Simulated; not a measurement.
# Charge state −1 of V_O in Al2O3 (R-3c)

How does the lattice of Al2O3 (R-3c) respond to V_O at charge −1, and which states lie at the filling edge? The model is a cell of 80 host atoms with 1 O taken out.

Method: plane-wave PAW DFT, PBEsol and r2SCAN; relaxation and single points of a defect supercell at fixed charge in a uniform background.

**1. The structure**

The cell holds 79 atoms: 32 Al and 47 O. Its edges and angles: a = 10.280 Å, b = 10.280 Å, c = 10.280 Å, α = 55.3°, β = 55.3°, γ = 55.3°. It derives from Al2O3 (space group R-3c). Nearest the centre at fractional (0.625, 0.278, 0.472): Al41 at 1.86 Å, Al2 at 1.86 Å, Al53 at 1.97 Å, Al52 at 1.97 Å, O16 at 2.53 Å, O79 at 2.53 Å, O57 at 2.62 Å, O18 at 2.62 Å. The cell carries charge −1.

Structure file:

```xyz
79
Lattice="4.7739 2.7562 8.6765 -4.7739 2.7562 8.6765 0.0000 -5.5124 8.6765" Properties=species:S:1:pos:R:3 pbc="T T T"
Al    0.0000    0.0000    8.4326
Al    0.0000    0.0000   11.0896
Al    0.0000    0.0000    1.9252
Al    0.0000    0.0000    4.5822
O     0.9268   -1.3781    5.4228
O     1.6569    0.1136    7.5920
O    -1.6569   -0.1136    5.4228
O     0.7301    1.4917    5.4228
O    -0.7301   -1.4917    7.5920
O    -0.9268    1.3781    7.5920
Al    0.0000   -2.7562   12.7708
Al    0.0000   -2.7562   15.4279
Al    0.0000   -2.7562    6.2634
Al    0.0000   -2.7562    8.9205
O     0.9268   -4.1343    9.7611
O     1.6569   -2.6426   11.9302
O    -1.6569   -2.8698    9.7611
O     0.7301   -1.2645    9.7611
O    -0.7301   -4.2479   11.9302
O    -0.9268   -1.3781   11.9302
Al   -2.3869    1.3781   12.7708
Al   -2.3869    1.3781   15.4279
Al   -2.3869    1.3781    6.2634
Al   -2.3869    1.3781    8.9205
O    -1.4601    0.0000    9.7611
O    -0.7301    1.4917   11.9302
O    -4.0438    1.2645    9.7611
O    -1.6569    2.8698    9.7611
O    -3.1170   -0.1136   11.9302
O    -3.3137    2.7562   11.9302
Al   -2.3869   -1.3781   17.1091
Al   -2.3869   -1.3781   19.7662
Al   -2.3869   -1.3781   10.6017
Al   -2.3869   -1.3781   13.2588
O    -1.4601   -2.7562   14.0994
O    -0.7301   -1.2645   16.2685
O    -4.0438   -1.4917   14.0994
O    -1.6569    0.1136   14.0994
O    -3.1170   -2.8698   16.2685
O    -3.3137    0.0000   16.2685
Al    2.3869    1.3781   12.7708
Al    2.3869    1.3781   15.4279
Al    2.3869    1.3781    6.2634
Al    2.3869    1.3781    8.9205
O     3.3137    0.0000    9.7611
O     4.0438    1.4917   11.9302
O     0.7301    1.2645    9.7611
O     3.1170    2.8698    9.7611
O     1.4601    2.7562   11.9302
Al    2.3869   -1.3781   17.1091
Al    2.3869   -1.3781   19.7662
Al    2.3869   -1.3781   10.6017
Al    2.3869   -1.3781   13.2588
O     3.3137   -2.7562   14.0994
O     4.0438   -1.2645   16.2685
O     0.7301   -1.4917   14.0994
O     3.1170    0.1136   14.0994
O     1.6569   -2.8698   16.2685
O     1.4601    0.0000   16.2685
Al    0.0000    2.7562   17.1091
Al    0.0000    2.7562   19.7662
Al    0.0000    2.7562   10.6017
Al    0.0000    2.7562   13.2588
O     0.9268    1.3781   14.0994
O     1.6569    2.8698   16.2685
O    -1.6569    2.6426   14.0994
O     0.7301    4.2479   14.0994
O    -0.7301    1.2645   16.2685
O    -0.9268    4.1343   16.2685
Al    0.0000    0.0000   21.4474
Al    0.0000    0.0000   24.1045
Al    0.0000    0.0000   14.9400
Al    0.0000    0.0000   17.5970
O     0.9268   -1.3781   18.4376
O     1.6569    0.1136   20.6068
O    -1.6569   -0.1136   18.4376
O     0.7301    1.4917   18.4376
O    -0.7301   -1.4917   20.6068
O    -0.9268    1.3781   20.6068
```

Known beforehand: the electronic dielectric constant, (3.30, 3.30, 3.26), and the static one, (9.72, 9.72, 11.81), computed on the host (DFPT, PBEsol).

The cell's shortest repeat is 9.5 Å.

Spin is on, and the cell's moment is fixed at 1 μB.

**2. Geometry, PBEsol**

Random displacements of about 0.05 Å break the site symmetry at the start, so that the relaxation can reach a distorted minimum if there is one. Forces are taken at one point at (¼, ¼, ¼). The cell holds 1 electron more than the neutral one, with a uniform background that keeps it neutral on the whole. The electron count is odd, so at least one spin is unpaired; this run locks the moment at 1 μB.

File qm1_M1.relax/input.yaml:

```yaml
crystal:
  lattice:
    - [2.38693371, 1.37809682, 4.33826903]
    - [-2.38693371, 1.37809682, 4.33826903]
    - [0.0, -2.75619364, 4.33826903]
  atoms:
    - { symbol: Al, position: [0.64792089, 0.64792089, 0.64792089] }
    - { symbol: Al, position: [0.85207911, 0.85207911, 0.85207911] }
    - { symbol: Al, position: [0.14792089, 0.14792089, 0.14792089] }
    - { symbol: Al, position: [0.35207911, 0.35207911, 0.35207911] }
    - { symbol: O, position: [0.44414023, 0.05585977, 0.75] }
    - { symbol: O, position: [0.94414023, 0.25, 0.55585977] }
    - { symbol: O, position: [0.05585977, 0.75, 0.44414023] }
    - { symbol: O, position: [0.75, 0.44414023, 0.05585977] }
    - { symbol: O, position: [0.25, 0.55585977, 0.94414023] }
    - { symbol: O, position: [0.55585977, 0.94414023, 0.25] }
  supercell: [2, 2, 2]
  defects: [{ vacancy: 48 }]
total_charge: -1
basis:
  ecutwfc: 420
  xc_grid: 2
hamiltonian:
  xc: pbesol
kpoints:
  mp_grid: { grid: [1, 1, 1], shift: [0.25, 0.25, 0.25] }
magnetization:
  spin_polarized: true
  initial_magnetization: 1
  spin_locking: { lock_magnetization: hard }
scf:
  occupations: { method: fixed }
  max_iter: 80
output:
  forces: true
  charged_corrections: { epsilon: [3.3, 3.3, 3.26], static_epsilon: [9.72, 9.72, 11.81] }
relax:
  f_tol: 0.02
  max_steps: 80
  random_displacement: { amplitude: 0.05, seed: 6125 }
checkpoint:
  write: "../qm1_M1.relax.run"
  compress: false
  write_wavefunctions: true
  write_every: 100000
```

Started as:

```bash
$ dft run input.yaml --threads 8 --pin off --max-ram 22609MiB --backend cpu --events-out ev --progress --plain --runs-dir out
```

Numbers of over 12 decimals in the logs are rounded to 6 here.

The program printed:

```text
[... repeated set-up lines and file paths are left out, and long positions are rounded to six places ...]
Engine: dft, aarch64-unknown-linux-gnu
Pseudopotentials: kind: paw
Pseudopotential: Al, paw, valence charge 3, recommended cutoff 420 eV (normal), Al.paw
Pseudopotential: O, paw, valence charge 6, recommended cutoff 420 eV (normal), O.paw
Functional definition: PBEsol
  exchange = pbesol_x
  correlation = pbesol_c
Crystal: 79 atoms, lattice volume = 684.980 Å³
Basis set: ecut = 420 eV, 13367 PW (Γ), exchange–correlation on 144×144×144 points (8 copies of the dense FFT grid, shifted against one another)
Bands: 269, of which v1, the nominal top of the filled ones, is band 190 counted from 1 (189 counted from 0)
Symmetry: 1 space group operations
k-points: 1
Non-local potential: Al, projectors of the file, l = 0: 2, l = 1: 2, l = 2: 1
Non-local potential: O, projectors of the file, l = 0: 2, l = 1: 2, l = 2: 1
PAW form: soft (Blöchl's): semilocal exchange-correlation on the pseudo side does not see the compensation charge
PAW frozen core: Al, regenerated for the run's functional, and the local potential with it (the file was generated under x = pbe(κ = 0.804, μ = 0.219515), c = pbe(β = 0.066725))
PAW frozen core: O, regenerated for the run's functional, and the local potential with it (the file was generated under x = pbe(κ = 0.804, μ = 0.219515), c = pbe(β = 0.066725))
PAW one-centre angular grid: Al, 110 points (default); XC on 64 Gauss nodes
PAW one-centre angular grid: O, 110 points (default); XC on 64 Gauss nodes
Initial density: superposition of atomic densities (chi_scale 0.1, normalization cell, long waves kept (reshape's long-wave potential 0.18 eV rms))
Starting moments: Σ|m| = 1 μB on 79 of 79 sites
Initial wavefunctions: pseudopotential atomic-orbital guess
Functional: x = pbesol(κ = 0.804, μ = 0.123457), c = pbesol(β = 0.046)
SCF iter   1: F=—  HF=-43273.263653 eV  |F-HF|=—  |Δ(HF+E_count)|=         —  Δρ=5.44e-2 (↑5.38e-2 ↓5.44e-2)  dr2=7.92e1  dr2_m=3.63e-3  M=1.000 μB ∫|m|=1.001 μB  β_m=0.30  ethr=3.10e-3  ⟨swp⟩=5.0  Hψ=1634  notcnv=0  defer=152
preconditioner: auto → Resta (q_TF=auto, 2.472 Å⁻¹)  ε∞=3.3  [insulator: Δε(μ)=0.566 eV  Ē_g=18.159 eV  n_scr=174 (ndim 8)  ℏωp=27.6 eV  f_vac=0.000  ε∞_Penn≈3.3]
spin=Collinear: Resta preconditioning applied to the charge; magnetization (m = ρ↑ − ρ↓) channel mixes plain (no charge-response kernel on spin).
SCF iter   2: F=—  HF=-43255.427391 eV  |F-HF|=—  |Δ(HF+E_count)|=    1.78e1  Δρ=2.73e-2 (↑2.67e-2 ↓2.73e-2)  dr2=2.00e1  dr2_m=1.95e-3  M=1.000 μB ∫|m|=1.003 μB  β_m=0.43  ethr=3.10e-3  ⟨swp⟩=2.0  Hψ=900  notcnv=0  defer=150
SCF iter   3: F=—  HF=-43250.103488 eV  |F-HF|=—  |Δ(HF+E_count)|=    5.32e0  Δρ=1.23e-2 (↑1.20e-2 ↓1.23e-2)  dr2=2.03e0  dr2_m=4.35e-4  M=1.000 μB ∫|m|=1.011 μB  β_m=0.69  ethr=3.10e-3  ⟨swp⟩=2.0  Hψ=770  notcnv=0  defer=152
SCF iter   4: F=—  HF=-43249.713004 eV  |F-HF|=—  |Δ(HF+E_count)|=   3.90e-1  Δρ=8.75e-4 (↑8.75e-4 ↓8.73e-4)  dr2=1.39e-2  dr2_m=1.62e-5  M=1.000 μB ∫|m|=1.022 μB  β_m=0.76  ethr=5.36e-4  ⟨swp⟩=2.0  Hψ=479  notcnv=0  defer=154
SCF iter   5: F=—  HF=-43249.716163 eV  |F-HF|=—  |Δ(HF+E_count)|=   3.16e-3  Δρ=4.00e-4 (↑4.00e-4 ↓3.83e-4)  dr2=2.90e-3  dr2_m=3.40e-6  M=1.000 μB ∫|m|=1.022 μB  β_m=0.75  ethr=3.66e-6  ⟨swp⟩=3.0  Hψ=808  notcnv=0  defer=155
SCF iter   6: F=—  HF=-43249.716932 eV  |F-HF|=—  |Δ(HF+E_count)|=   7.69e-4  Δρ=1.81e-4 (↑1.77e-4 ↓1.81e-4)  dr2=6.55e-4  dr2_m=4.92e-7  M=1.000 μB ∫|m|=1.022 μB  β_m=0.74  ethr=7.66e-7  ⟨swp⟩=2.0  Hψ=769  notcnv=0  defer=155
SCF iter   7: F=—  HF=-43249.716975 eV  |F-HF|=—  |Δ(HF+E_count)|=   4.34e-5  Δρ=3.68e-5 (↑3.68e-5 ↓3.67e-5)  dr2=3.72e-5  dr2_m=3.39e-8  M=1.000 μB ∫|m|=1.022 μB  β_m=0.87  ethr=1.73e-7  ⟨swp⟩=2.0  Hψ=679  notcnv=0  defer=155
SCF iter   8: F=-43249.716993 eV  HF=-43249.716998 eV  |F-HF|=5.44e-6  |Δ(HF+E_count)|=   2.32e-5  Δρ=2.10e-5 (↑2.10e-5 ↓2.07e-5)  dr2=9.29e-6  dr2_m=1.92e-9  M=1.000 μB ∫|m|=1.022 μB  ethr=2.64e-9  ⟨swp⟩=3.5  Hψ=1305  notcnv=0
SCF 1 converged in 8 iterations: F = -43249.716993 eV  dr2 = 9.29e-6
  greatest PAW one-centre occupation: 0.865 electrons in one spin orbital (limit 2), on the O atom at site 67 (counted from 0), in its partial waves of l = 0
relax step   1: F+E_penalty+E_count = -43249.71699289 eV  Δ(F+E_penalty+E_count) = +0.000e0 eV  max|allowed force component| = 1.525e0 eV/Å  Δτ_max = 0.0000 Å  (8 SCF iters, dr2 threshold 1.00e-5 eV, accepted)
[... the SCF cycles and remarks between the steps are left out from here to the last step ...]
relax step   2: F+E_penalty+E_count = -43250.76606886 eV  Δ(F+E_penalty+E_count) = -1.049e0 eV  max|allowed force component| = 1.050e0 eV/Å  Δτ_max = 0.0427 Å  (5 SCF iters, dr2 threshold 1.00e-4 eV, accepted)
relax step   3: F+E_penalty+E_count = -43251.51210851 eV  Δ(F+E_penalty+E_count) = -7.460e-1 eV  max|allowed force component| = 1.113e-1 eV/Å  Δτ_max = 0.0779 Å  (5 SCF iters, dr2 threshold 6.89e-5 eV, accepted)
relax step   4: F+E_penalty+E_count = -43251.51856362 eV  Δ(F+E_penalty+E_count) = -6.455e-3 eV  max|allowed force component| = 2.408e-2 eV/Å  Δτ_max = 0.0184 Å  (5 SCF iters, dr2 threshold 7.74e-7 eV, accepted)
SCF iter   1: F=—  HF=-43251.518313 eV  |F-HF|=—  |Δ(HF+E_count)|=         —  Δρ=6.41e-5 (↑6.36e-5 ↓6.41e-5)  dr2=9.18e-5  dr2_m=1.76e-6  M=1.000 μB ∫|m|=1.021 μB  β_m=0.30  ethr=3.82e-7  ⟨swp⟩=5.0  Hψ=1058  notcnv=0  defer=155
SCF iter   2: F=—  HF=-43251.518793 eV  |F-HF|=—  |Δ(HF+E_count)|=   4.80e-4  Δρ=4.57e-5 (↑4.57e-5 ↓4.44e-5)  dr2=4.35e-5  dr2_m=1.23e-6  M=1.000 μB ∫|m|=1.021 μB  β_m=0.62  ethr=2.42e-8  ⟨swp⟩=1.0  Hψ=554  notcnv=0  defer=151
SCF iter   3: F=—  HF=-43251.518785 eV  |F-HF|=—  |Δ(HF+E_count)|=   8.19e-6  Δρ=1.14e-5 (↑1.14e-5 ↓1.07e-5)  dr2=2.53e-6  dr2_m=6.99e-8  M=1.000 μB ∫|m|=1.021 μB  β_m=0.62  ethr=1.15e-8  ⟨swp⟩=2.0  Hψ=673  notcnv=0  defer=151
SCF iter   4: F=—  HF=-43251.518785 eV  |F-HF|=—  |Δ(HF+E_count)|=   3.25e-7  Δρ=3.37e-6 (↑3.37e-6 ↓3.13e-6)  dr2=2.55e-7  dr2_m=6.55e-9  M=1.000 μB ∫|m|=1.021 μB  β_m=0.72  ethr=6.68e-10  ⟨swp⟩=2.5  Hψ=696  notcnv=0  defer=151
iter 5 did not close the SCF: its close was put off for a magnetic moment that had not settled (scf_convergence_deferred on its scf_iter line)
SCF iter   5: F=-43251.518785 eV  HF=-43251.518785 eV  |F-HF|=1.02e-8  |Δ(HF+E_count)|=   2.42e-8  Δρ=1.01e-6 (↑1.01e-6 ↓9.47e-7)  dr2=2.16e-8  dr2_m=4.28e-10  M=1.000 μB ∫|m|=1.021 μB  β_m=0.74  ethr=2.64e-11  ⟨swp⟩=4.0  Hψ=1263  notcnv=0
SCF iter   6: F=-43251.518785 eV  HF=-43251.518785 eV  |F-HF|=1.67e-9  |Δ(HF+E_count)|=   1.16e-9  Δρ=4.30e-7 (↑3.81e-7 ↓4.30e-7)  dr2=3.17e-9  dr2_m=6.49e-11  M=1.000 μB ∫|m|=1.021 μB  ethr=5.71e-12  ⟨swp⟩=1.0  Hψ=1281  notcnv=0
SCF 5 converged in 6 iterations: F = -43251.518785 eV  dr2 = 3.17e-9
relax step   5: F+E_penalty+E_count = -43251.51878482 eV  Δ(F+E_penalty+E_count) = -2.212e-4 eV  max|allowed force component| = 1.057e-2 eV/Å  Δτ_max = 0.0054 Å  (6 SCF iters, accepted)
NSCF: frozen V_eff on 1 k-points
the band table was solved once a step of the walk had ended and its energy, with any forces and stress, was formed, with the checks that follow a solve (2831 applications of the Hamiltonian). They found nothing against the state; [...]
SCF converged after 6 iterations
Stability checked in part: among states of this total moment the steps that led to this state did not find it unstable. No probe was made; neither looks for a lower state of another moment (fixed_total_moment; see scf.lower_state_search)
Magnetization: 1.0000 μB (190.0000 up, 189.0000 down)
Absolute magnetization: 1.0220 μB (∫|ρ↑−ρ↓|, with the PAW one-centre terms)
Spin contamination: 0.0003 ħ² per cell (⟨S²⟩ above its minimum at these occupations)
Per-site moments (μB) at R_I (Å): [(0.00420677, 0.769066), (0.00773409, 0.775921), (0.00306252, 0.766963), [... 76 left out ...]
Free energy (F): -43251.518785 eV
Harris-Foulkes:  -43251.518785 eV  (|F-HF|=1.67e-9)
Internal energy: -43251.518785 eV  (E = F + TS)
E sigma→0 (E₀):  -43251.518785 eV
Fermi energy:    13.823684 (↑ 13.823684, ↓ 9.757208) eV
--- Per-component energies (eV) ---
  E_band       = 440.651451
  E_kinetic    = 9264.500530
  E_local      = -15872.274964  (includes V_loc(G=0)·N_el)
  E_nonlocal   = 2568.145490
  E_hartree    = 5884.475055
  E_xc         = -4783.704106
  E_vxc        = -5460.040395  (∫ρ·V_xc dr)
  E_paw        = -21741.812351  (= ΣΔE_a)
  E_vpaw       = -1828.749295  (= ΣTr[D̂ρ^β])
  E_aug_tail   = 0.118382  (compensation charges beyond the density's cutoff)
  E_ewald      = -18573.237802
  E_core_change = 2.270981  (= ΣΔE_core)
  E_smearing   = -0.000000  (= −TS)
  E_closure    = -0.000000  (closes the sum)
  E_deformation_potential = -18.436191  (in the stress; not in F)
  Σ components = -43251.518785   (vs F -43251.518785, Δ=0.00e0)
--- Forces (eV/Å), atoms counted from 1 ---
  atom   1  Al    -0.00038331    -0.00067610    -0.00050129
  atom   2  Al    -0.00559049    -0.00470288    -0.01056624
  [... 13 atoms left out ...]
  atom  16  O      0.00051068     0.00917044     0.00052299
  [... 1 atom left out ...]
  atom  18  O      0.00007105    -0.00177734     0.00200252
  [... 22 atoms left out ...]
  atom  41  Al     0.00750819     0.00039499     0.01009831
  [... 5 atoms left out ...]
  atom  47  O      0.00059430     0.00100865     0.00400252
  [... 4 atoms left out ...]
  atom  52  Al    -0.00147978     0.00085905    -0.00566065
  atom  53  Al     0.00118606     0.00143337     0.00640545
  [... 3 atoms left out ...]
  atom  57  O      0.00143522    -0.00039141    -0.00126900
  [... 6 atoms left out ...]
  atom  64  O     -0.00059412     0.00024504    -0.00439962
  [... 14 atoms left out ...]
  atom  79  O     -0.00723608     0.00296466    -0.00095816
  max |Σ_I F_I| component: 3.00e-6 eV/Å
--- Charged-cell corrections in eV (Makov–Payne, q = -1.000 e, ε = [9.720, 9.720, 11.810]) ---
  F (periodic)     = -43251.518785  (uncorrected; the corrections below are reported, never added to it)
  E_corr1          = +0.227441  (monopole, q²α_M/2ε̄L, of the cell on which ε is isotropic)
  F Makov-Payne    = -43251.291344  (F + E_corr1; no measured alignment; for a localised charge, not one spread in a band: unchecked)
  no potential alignment in this run, which stands beside a crystal: run the host's input off dft write-host-input, and read the two finished runs by dft place-levels (neither reads a slab, a wire or a sheet, whose cell leaves a vacuum)
--- Band table (eV) ---
  k-point 0 ↑: bands = ["-11.6121", "-11.0969", "-10.6641", "-10.6512", [... 261 left out ...] "20.3217", "20.4061", "20.4596", "20.5319"]
  k-point 0 ↓: bands = ["-11.5968", "-11.0824", "-10.6504", "-10.6375", [... 261 left out ...] "20.3612", "20.4430", "20.4944", "20.5671"]
--- Relaxed structure (5 steps of the walk, 5 accepted, 0 SCFs on fresh bases) ---
  F+E_penalty+E_count = -43251.51878482 eV   max|allowed force component| = 1.057e-2 eV/Å
  atoms:
    - { symbol: Al, position: [0.324308, 0.325200, 0.324773] }
    - { symbol: Al, position: [0.438750, 0.418348, 0.428009] }
    [... 13 atoms left out ...]
    - { symbol: O, position: [0.473641, 0.126881, 0.775703] }
    [... 1 atom left out ...]
    - { symbol: O, position: [0.375107, 0.220669, 0.528491] }
    [... 22 atoms left out ...]
    - { symbol: Al, position: [0.812228, 0.322461, 0.332049] }
    [... 5 atoms left out ...]
    - { symbol: O, position: [0.529542, 0.374893, 0.220981] }
    [... 4 atoms left out ...]
    - { symbol: Al, position: [0.573513, 0.074146, 0.573830] }
    - { symbol: Al, position: [0.677397, 0.176630, 0.676271] }
    [... 3 atoms left out ...]
    - { symbol: O, position: [0.875808, 0.221961, 0.529764] }
    [... 6 atoms left out ...]
    - { symbol: O, position: [0.721389, 0.529482, 0.375542] }
    [... 14 atoms left out ...]
    - { symbol: O, position: [0.777277, 0.974761, 0.623544] }
```

It took 52 s on 8 threads of Arm Neoverse V2, shared host; peak memory 2.3 GiB; 5.8 min of CPU time.

Step by step:

```
step  energy less that of the first step (eV)  largest force component (eV/Å)
   1                                   0.0000                          1.5247
   2                                  -1.0491                          1.0502
   3                                  -1.7951                          0.1113
   4                                  -1.8016                          0.0241
   5                                  -1.8018                          0.0106
```

The atoms that moved most (Å, from the sites as typed, ahead of the random displacement, the mean shift of all atoms taken out):

```
atom      dx      dy      dz  length
 Al2   0.097   0.001   0.053   0.110
Al41  -0.050  -0.083  -0.052   0.110
Al33   0.021   0.017  -0.004   0.027
 Al4  -0.025  -0.009   0.004   0.027
 O79  -0.017   0.012  -0.003   0.021
 O16  -0.002   0.020   0.003   0.021
 O18   0.007  -0.008  -0.014   0.018
 O57   0.004  -0.010   0.014   0.018
```

The largest force component ends at 0.0106 eV/Å, within the tolerance of 0.02 eV/Å. The energy fell by 1.80 eV, counted from the randomly displaced start.

Neighbours of the ideal centre at the end:

```csv
atom,distance (Å)
Al2,1.748
Al41,1.757
Al52,1.975
Al53,1.986
O16,2.507
O79,2.508
O18,2.630
O57,2.645
```

(Continued in part 2 of 2.)

[Logs are printed without paths, hosts, clocks, repeated set-up lines and the standing remarks that a program may print on its own settings, such as how far it seeks lower states.]

[Hosts, paths, dates, database ids (printed as entryN), source tags and the programs' standing remarks are cut or masked in the printed files.]

[A defect's name tells the site on which it was built; relaxed atoms can leave that site.]

[For some hosts the program warned that the k-mesh of the response run may be too coarse for force constants and the static dielectric constant; such warnings are not shown here.]
